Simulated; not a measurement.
## Bilayer T-PbI2: surface electronic structure

Aim: the bands that angle-resolved photoemission would see on bilayer T-PbI2, and the vacuum level.

Method: DFT, PBEsol, plane-wave PAW, default files, scalar-relativistic, in the first sound run; inputs show where later runs differ.

Most raw output is cut from this account.

**1. Set-up**

The cell holds 6 atoms: 4 I and 2 Pb. Its edges and angles: a = 4.555 Å, b = 4.555 Å, c = 25.675 Å, α = 90.0°, β = 90.0°, γ = 120.0°. It derives from PbI2. How the cell was made: sheets cut from a layered crystal; 2 sheets. Regions: L1, 1 atom (1 I); L2, 1 atom (1 Pb); L3, 1 atom (1 I); mid, 1 atom (1 I); rest, 2 atoms (1 Pb and 1 I). Vacuum lies along c.

**2. Relaxation**

Levels and vacuum steps follow bond lengths, so the atoms are relaxed first. A dispersion term is on, which sets the spacing of the sheets.

input.yaml

```yaml
crystal:
  lattice:
    - [4.555, 0.0, 0.0]
    - [-2.2775, 3.944745714, 0.0]
    - [0.0, 0.0, 25.67481]
  atoms:
    - { symbol: I, position: [0.333333333, 0.666666667, 0.707884888] }
    - { symbol: Pb, position: [0.0, 0.0, 0.635872476] }
    - { symbol: I, position: [0.666666667, 0.333333333, 0.563860064] }
    - { symbol: I, position: [0.333333333, 0.666666667, 0.436139936] }
    - { symbol: Pb, position: [0.0, 0.0, 0.364127524] }
    - { symbol: I, position: [0.666666667, 0.333333333, 0.292115112] }
kpoints:
  mp_grid: { grid: [6, 6, 1] }
scf:
  occupations: { method: fermi_dirac, width: 0.02 }
  n_extra_bands: 8
hamiltonian:
  xc: pbesol
  pseudopotentials: { kind: paw }
  dispersion: d3bj
output:
  forces: true
  write_potential: true
  volumetric_format: []
relax:
  f_tol: 0.03
  max_steps: 45
```

Started as:

```sh
> dft run input.yaml --threads 4 --pin off --max-ram 12288MiB --backend cpu --events-out ev --progress --plain --runs-dir out
```

Run time: 10 s. Hardware: 4 threads of Arm Neoverse V1, shared host; peak memory 0.98 GiB; 40 s of CPU time.

Step by step:

```
step  energy less that of the first step (eV)  largest force component (eV/Å)
   1                                   0.0000                          0.0486
   2                                  -0.0244                          0.0820
   3                                  -0.0260                          0.0328
   4                                  -0.0264                          0.0004
```

The run keeps the 12 symmetry operations that it works with, so distortions that break them were not tested.

The atoms that moved most (Å):

```
atom     dx     dy      dz  length
  I6  0.000  0.000   0.206   0.206
  I1  0.000  0.000  -0.206   0.206
 Pb5  0.000  0.000   0.193   0.193
 Pb2  0.000  0.000  -0.193   0.193
  I3  0.000  0.000  -0.171   0.171
  I4  0.000  0.000   0.171   0.171
```

The relaxed structure:

```xyz
6
Lattice="4.5550 0.0000 0.0000 -2.2775 3.9447 0.0000 0.0000 0.0000 25.6748" Properties=species:S:1:pos:R:3
I     0.0000    2.6298   17.9684
Pb    0.0000    0.0000   16.1327
I     2.2775    1.3149   14.3055
I     0.0000    2.6298   11.3693
Pb    0.0000    0.0000    9.5421
I     2.2775    1.3149    7.7065
```

This step gave:

| Item | Value |
| --- | --- |
| free energy | -53244.1866 eV |
| Fermi energy | 0.9803 eV |
| symmetry operations | 12 |
| gap on the k-mesh | 2.219 eV |
| ionisation potential, upper face | 6.204 eV |
| upper vacuum level less the lowest empty level (Kohn–Sham affinity) | 3.985 eV |
| ionisation potential, lower face | 6.204 eV |

The relaxation ends 4.4 meV an atom lower, with a largest force component of 4.4e-4 eV/Å.

**3. Bands by layer**

The main run: bands along the zone's path, each state's share in the top and middle regions, the DOS and the planar potential.

input.yaml

```yaml
crystal:
  lattice:
    - [4.5549999999, 0.0, 0.0]
    - [-2.2774999999, 3.9447457141, 0.0]
    - [0.0, 0.0, 25.67481]
  atoms:
    - { symbol: I, position: [0.3333333333, 0.6666666667, 0.6998438767] }
    - { symbol: Pb, position: [0.0, 0.0, 0.6283466554] }
    - { symbol: I, position: [0.6666666667, 0.3333333333, 0.5571804308] }
    - { symbol: I, position: [0.3333333333, 0.6666666667, 0.4428195692] }
    - { symbol: Pb, position: [0.0, 0.0, 0.3716533446] }
    - { symbol: I, position: [0.6666666667, 0.3333333333, 0.3001561233] }
kpoints:
  mp_grid: { grid: [6, 6, 1] }
scf:
  occupations: { method: fermi_dirac, width: 0.02 }
  n_extra_bands: 14
hamiltonian:
  xc: pbesol
  pseudopotentials: { kind: paw }
output:
  forces: true
  write_potential: true
  volumetric_format: []
  efg: { contact_densities: true }
  dos:
    projected: true
    de: 0.05
    e_range: [-30, 12]
    method: { smearing: { sigma: 0.12, scheme: gaussian } }
  eigenstates:
    kpoints:
      - [0.33333333, 0.33333333, 0.0]
      - [0.31666667, 0.31666667, 0.0]
      - [0.3, 0.3, 0.0]
      - [0.28333333, 0.28333333, 0.0]
      - [0.26666667, 0.26666667, 0.0]
      - [0.25, 0.25, 0.0]
      # [... 40 more points ...]
      - [0.36666667, 0.26666667, 0.0]
      - [0.35, 0.3, 0.0]
    e_range: [-8.0, 6.0]
    unfold:
      supercell_matrix: [[1, 0, 0], [0, 1, 0], [0, 0, 1]]
      layers:
        axis: 3
        edges: [0.144361, 0.407237, 0.407337, 0.592663, 0.592763, 0.855639]
```

Wall time 24 s (4 threads); peak memory 1.4 GiB; 93 s of CPU time.

Numbers from this step:

* free energy: -53242.6511 eV
* zero of energy: valence-band maximum
* share of occupied states in no projected shell: 0.0031 of the occupied states in the window
* ionisation potential, upper face: 6.203 eV
* ionisation potential, lower face: 6.203 eV

A(k,E), total over k along the path and E. Zero: valence-band maximum.

Ten even steps from '_' (0.0 eV⁻¹) to '@' (8.7 eV⁻¹), each cell a mean:
```
__________________..::------::......::::::..............____
________________________________________....::::::..________
++==------::..______________________..::::::::::::::::--==++
--====++++======--..__________..--++++================++==--
....::::::--++++++++**********++==--::::::::::::::----::....
______________..::----......::----::..............__________
____________________..::--::..______________________________
____________________________________________________________
____________________________________________________________
____________________________________________________________
::::::::--------------::::::------::::::............::::::::
========--------==++##@@@@@@##++++++**++++++++++====----====
----------==++****##%%%%%%%%@@%%**++============++++====----
....::------====++==--::::::::--++++++++++++======--::......
++++++========--::..__________..::::----::::::----====++++++
++====----::..______________________..::::::::::::::--==++++
__________________________________________............______
____________________________________________________________
____________________________________________________________
____________________________________________________________
____________________________________________________________
______________________......________________________________
```
Columns: k along the path (Å⁻¹) from 0 to 2.18; rows upwards: E (eV) from -6.58 to 5.83.

A(k,E), top over k along the path and E. Zero: valence-band maximum.

Values in eV⁻¹, 12 rows by 16 columns, each cell a mean:
```
0.08 0.09 0.12 0.16 0.17 0.40 0.57 0.51 0.25 0.30 0.42 0.56 0.59 0.50 0.24 0.09
1.25 1.23 0.99 0.71 0.35 0.11 0.09 0.10 0.18 0.66 1.02 1.12 1.13 1.16 1.20 1.25
0.66 0.69 0.96 1.25 1.58 1.48 1.40 1.41 1.56 1.21 0.88 0.79 0.77 0.75 0.72 0.67
0.04 0.04 0.05 0.06 0.14 0.49 0.62 0.58 0.33 0.17 0.10 0.08 0.07 0.05 0.04 0.04
0.03 0.03 0.04 0.04 0.05 0.06 0.07 0.06 0.05 0.04 0.04 0.03 0.03 0.03 0.03 0.03
0.33 0.40 0.50 0.55 0.56 0.51 0.35 0.43 0.56 0.43 0.32 0.23 0.18 0.27 0.40 0.34
1.07 1.00 0.98 1.24 1.48 2.10 2.60 2.43 1.77 1.41 1.38 1.42 1.42 1.31 1.10 1.08
0.75 0.97 1.22 1.21 1.18 0.66 0.31 0.42 0.94 1.26 1.14 1.11 1.15 1.09 0.93 0.77
1.18 0.99 0.66 0.34 0.09 0.04 0.03 0.04 0.06 0.23 0.51 0.58 0.58 0.66 0.91 1.16
0.05 0.04 0.04 0.03 0.02 0.02 0.02 0.02 0.02 0.02 0.03 0.05 0.08 0.07 0.05 0.05
0.01 0.01 0.01 0.01 0.01 0.02 0.02 0.02 0.02 0.01 0.01 0.01 0.01 0.01 0.01 0.01
0.01 0.01 0.01 0.01 0.05 0.16 0.23 0.20 0.09 0.01 0.01 0.01 0.01 0.01 0.01 0.01
```
Columns: k along the path (Å⁻¹) from 0 to 2.18; rows upwards: E (eV) from -6.58 to 5.83.

A(k,E), middle over k along the path and E. Zero: valence-band maximum.

Ten even steps from '_' (0.01 eV⁻¹) to '@' (3.21 eV⁻¹), each cell a mean:
```
__________________________________..::::............::..____
________________________________________....::::::..________
====----::..________________________......::::::::..::--====
::--------------::..____________::------------------------::
..........::----------------------::::::::::::::::::::......
________________::--::......::--::..............____________
____________________..::::::..______________________________
____________________________________________________________
____________________________________________________________
____________________________________________________________
::::::------------==--::::::--==----::::::........::::--::::
++++++======--==++**##%%%%%%##**********++++****++++====++++
----::::--==++****##%%@@@@@@@@%%**==----================----
....::--========++++==------====++****++++======----::......
++++++==========--::__________..--------------====++++++++++
**++++====--::____________________..::::--::::::::::--++++**
__________________________________________..::::::......____
____________________________________________________________
____________________________________________________________
____________________________________________________________
____________________________________________________________
____________________________________________________________
```
Columns: k along the path (Å⁻¹) from 0 to 2.18; rows upwards: E (eV) from -6.58 to 5.83.

Peaks of A(k,E) at the labelled points: for each region the eleven nearest the zero at most, each over 6 % of that point's highest, and the highest may be left out; weight and spread sum the levels within three half widths or 0.3 eV, so near peaks share levels. Peaks of the spectral function, the first 40 of 89 rows:

```
point  weight on  E (eV)  A (1/eV)  weight near the peak  rms spread of levels (eV)
    K      total   -2.99     7.086                     2                          0
    K      total   -2.59     9.646                     4                       0.12
    K      total   -2.35     4.675                     4                       0.12
    K      total   -1.41     6.688                     2                          0
    K      total   -0.79     7.042                     3                      0.123
    K      total   -0.53     4.283                     3                      0.123
    K      total   -0.05     3.499                     1                          0
    K      total    3.63     6.638                     2                          0
    K      total    4.23      8.58                     3                      0.044
    K      total    4.59     3.971                     2                      0.148
    K        top   -2.99      1.83                 0.502                          0
    K        top   -2.59     3.239                 1.306                      0.115
    K        top   -2.35     1.477                 1.306                      0.115
    K        top   -1.41     2.309                 0.696                          0
    K        top   -0.79     1.943                  0.86                      0.126
    K        top   -0.53     1.318                  0.86                      0.126
    K        top   -0.05      0.97                 0.274                          0
    K        top    3.63     2.549                 0.771                          0
    K        top    4.23     3.102                 1.072                      0.043
    K        top    4.59     1.244                 0.622                      0.148
    K     middle   -2.99     3.422                 0.995                          0
    K     middle   -2.61     3.266                 1.387                       0.13
    K     middle   -2.35     1.719                 1.387                       0.13
    K     middle   -1.41     2.068                 0.607                          0
    K     middle   -0.79     3.151                 1.279                      0.118
    K     middle   -0.53     1.647                 1.279                      0.118
    K     middle   -0.05     1.559                 0.451                          0
    K     middle    3.63     1.537                 0.456                          0
    K     middle    4.25     2.385                 0.854                      0.047
    K     middle    4.61     1.484                 0.393                          0
    Γ      total   -1.77     3.682                     1                          0
    Γ      total   -0.99     14.11                    10                      0.164
    Γ      total   -0.77     14.56                     8                       0.12
    Γ      total   -0.01     3.637                     1                          0
    Γ      total    2.23     4.254                     2                      0.083
    Γ      total    2.37     4.282                     2                      0.083
    Γ      total    3.23     8.343                     4                      0.081
    Γ      total    3.35      8.33                     4                      0.081
    Γ      total    5.71     5.201                     2                      0.051
    Γ        top   -1.77     0.747                  0.19                          0
```

The DOS has structure finer than the step of the table below, so its rows give means over 1 eV, whole bins alone (the curve runs from -17.9 to 7.24 eV). Peaks (eV: height): total -16.0: 84.6, -11.4: 16.5, -1.3: 12.2; I 5p -2.3: 7.00, -1.3: 11.1, -0.8: 10.5, -0.3: 8.02; I 5s -11.4: 15.5; Pb 6s -7.4: 6.77, -0.3: 1.25; Pb 6p -2.7: 1.96, 3.4: 6.84, 4.0: 5.97, 4.5: 2.57.

DOS against E, zero at the valence-band maximum; means over each step; values in states/eV/cell:

```
E (eV)    total     I 5p     I 5s    Pb 6s    Pb 6p    Pb 5d
   -17        0        0        0        0        0        0
   -16     20.0   0.0320   0.0435   2.2e-4  0.00274     19.9
   -15   2.5e-4        0        0        0        0   2.5e-4
   -14        0        0        0        0        0        0
   -13   3.7e-4        0   3.1e-4   5.1e-5        0        0
   -12     3.80   0.0304     3.32    0.195    0.244  0.00970
   -11     4.20  0.00942     3.92   0.0324    0.203   0.0359
   -10        0        0        0        0        0        0
    -9        0        0        0        0        0        0
    -8    0.277   0.0426  0.00558    0.228   3.0e-5        0
    -7     3.72    0.556    0.265     2.89  0.00126   7.0e-4
    -6  0.00586   8.0e-4  0.00102  0.00403        0        0
    -5        0        0        0        0        0        0
    -4   0.0226   0.0150   2.3e-4   3.6e-5  0.00714        0
    -3     3.87     2.73   0.0437   0.0121     1.06  0.00255
    -2     6.92     5.42   0.0629   0.0331     1.36  0.00494
    -1     9.58     8.95   0.0284    0.143    0.377   0.0220
     0     3.60     3.07  0.00609    0.447   0.0457  0.00255
     1        0        0        0        0        0        0
     2    0.108  0.00649  0.00987   9.8e-5   0.0868        0
     3     3.90    0.735    0.160  0.00116     2.81   1.9e-4
     4     7.22     1.88    0.108   9.3e-4     4.70   2.5e-4
     5     1.32    0.261  0.00672   5.7e-4    0.444        0
     6     4.05   0.0240   6.4e-4   7.4e-4   0.0242        0
```

Sums over each group's atoms; a table of it gives point samples, which can step over narrow peaks. DOS of the group against E, zero at the valence-band maximum; 7 of 14 lines; values in states/eV:

```
E (eV)  layer 1: I 5p  other layers: I 5p  layer 3: I 5p  middle: I 5p  layer 2: Pb 6s  other layers: Pb 6s  layer 3: I 5s
   -16         0.0260              0.0260         0.0269        0.0269          3.7e-4               3.7e-4         0.0397
   -14              0                   0              0             0               0                    0              0
   -12        0.00839             0.00839         0.0123        0.0123           0.152                0.152          0.761
   -10              0                   0              0             0               0                    0              0
    -8         3.8e-6              3.8e-6         4.1e-6        4.1e-6          4.3e-5               4.3e-5              0
    -6              0                   0              0             0               0                    0              0
    -4              0                   0              0             0               0                    0              0
    -2           1.26                1.26           1.18          1.18          0.0111               0.0111         0.0178
     0          0.551               0.551          0.736         0.736           0.209                0.209        0.00112
     2         3.3e-4              3.3e-4         1.3e-4        1.3e-4          8.7e-6               8.7e-6         8.1e-4
     4          0.625               0.625          0.611         0.611          7.5e-4               7.5e-4         0.0212
     6        0.00709             0.00709        0.00839       0.00839          4.9e-4               4.9e-4         4.8e-4
```

Simulated valence spectra by photon energy, shown to 13 eV, since a deeper line would dwarf them at some energies; the 100 % can be that line's tail at the edge; this run's widths, added to any smearing of the DOS itself: Gaussian 0.6 eV, Lorentzian 0.2 eV plus 0.03 an eV of depth. Table of intensity by binding energy, zero at the valence-band maximum; values in % of the maximum within 13 eV:

```
binding energy (eV)  21.2 eV  60 eV  1486.7 eV  2150 eV  5414.7 eV
               -1.0     2.54   4.70       3.11     3.14       2.87
               -0.5     7.89   9.51       8.85     8.93       8.31
                0.0     38.8   36.7       41.9     42.2       39.6
                0.5     78.2   74.4       81.4     81.7       75.0
                1.0     99.5   98.8       99.7     99.7       90.2
                1.5     86.5   86.9       85.5     85.7       78.4
                2.0     69.8   67.4       69.6     70.3       65.7
                2.5     56.9   54.1       57.5     58.4       55.2
                3.0     35.2   34.7       36.1     36.7       35.0
                3.5     13.1   15.7       14.2     14.4       13.8
                4.0     3.62   8.04       4.78     4.88       4.60
                4.5     1.79   6.92       3.11     3.18       3.01
                5.0     1.25   6.98       2.80     2.89       2.79
                5.5     1.08   7.48       3.03     3.15       3.18
                6.0     1.37   8.65       4.36     4.59       5.03
                6.5     3.55   12.6       11.0     11.8       14.2
                7.0     8.73   20.1       25.3     27.3       34.3
                7.5     8.04   19.7       22.9     24.8       31.1
                8.0     2.46   14.2       8.72     9.31       10.9
                8.5    0.828   14.0       5.11     5.34       5.54
                9.0    0.470   15.8       5.05     5.23       5.17
                9.5    0.329   18.6       6.08     6.28       6.22
               10.0    0.253   23.3       8.67     8.97       9.16
               10.5        -   33.7       17.0     17.6       19.1
               11.0        -   65.9       49.3     51.4       58.5
               11.5        -   96.5       82.4     86.0       99.3
               12.0        -   77.0       53.1     55.4       62.7
               12.5        -   68.1       25.9     26.8       27.6
```

Maxima picked by a test of local sharpness, so broad peaks and shoulders can be missing; peaks within 0.45 eV of a curve's cut are left out. Valence peaks, by row:

```
photon energy (eV)  binding energy (eV)  height (% of the maximum within 13 eV)  main shell  its share (%)
              21.2                7.235                                   9.885        I 5p          56.49
              21.2                1.085                                     100        I 5p          97.06
                60                15.94                                    4207       Pb 5d          99.98
                60                11.49                                   96.97        I 5s          52.05
                60                7.235                                   21.72       Pb 5d          41.82
                60                1.085                                     100        I 5p          87.56
              1487                15.94                                   754.2       Pb 5d          99.83
              1487                11.49                                   82.94        I 5s          87.33
              1487                7.235                                   28.01       Pb 6s          62.47
              1487                1.035                                     100        I 5p          94.93
              2150                15.94                                   766.2       Pb 5d          99.83
              2150                11.49                                   86.63        I 5s          87.37
              2150                7.235                                   30.34       Pb 6s           64.8
              2150                1.035                                     100        I 5p          94.47
              5415                15.94                                   585.6       Pb 5d          99.74
              5415                11.49                                     100        I 5s          90.08
              5415                7.235                                   38.23       Pb 6s           72.9
              5415                1.035                                   90.49        I 5p          92.88
```

(Part 1 of 2 ends here.)

[Logs are printed without paths, hosts, clocks, repeated set-up lines and the standing remarks that a program may print on its own settings, such as how far it seeks lower states.]

[Hosts, paths, dates, database ids (printed as entryN), source tags and the programs' standing remarks are cut or masked in the printed files.]

[Maps of the electrostatic potential energy from the program leave out the sawtooth potential of an applied field or a dipole correction, so their vacuum need not be flat; work functions include it.]
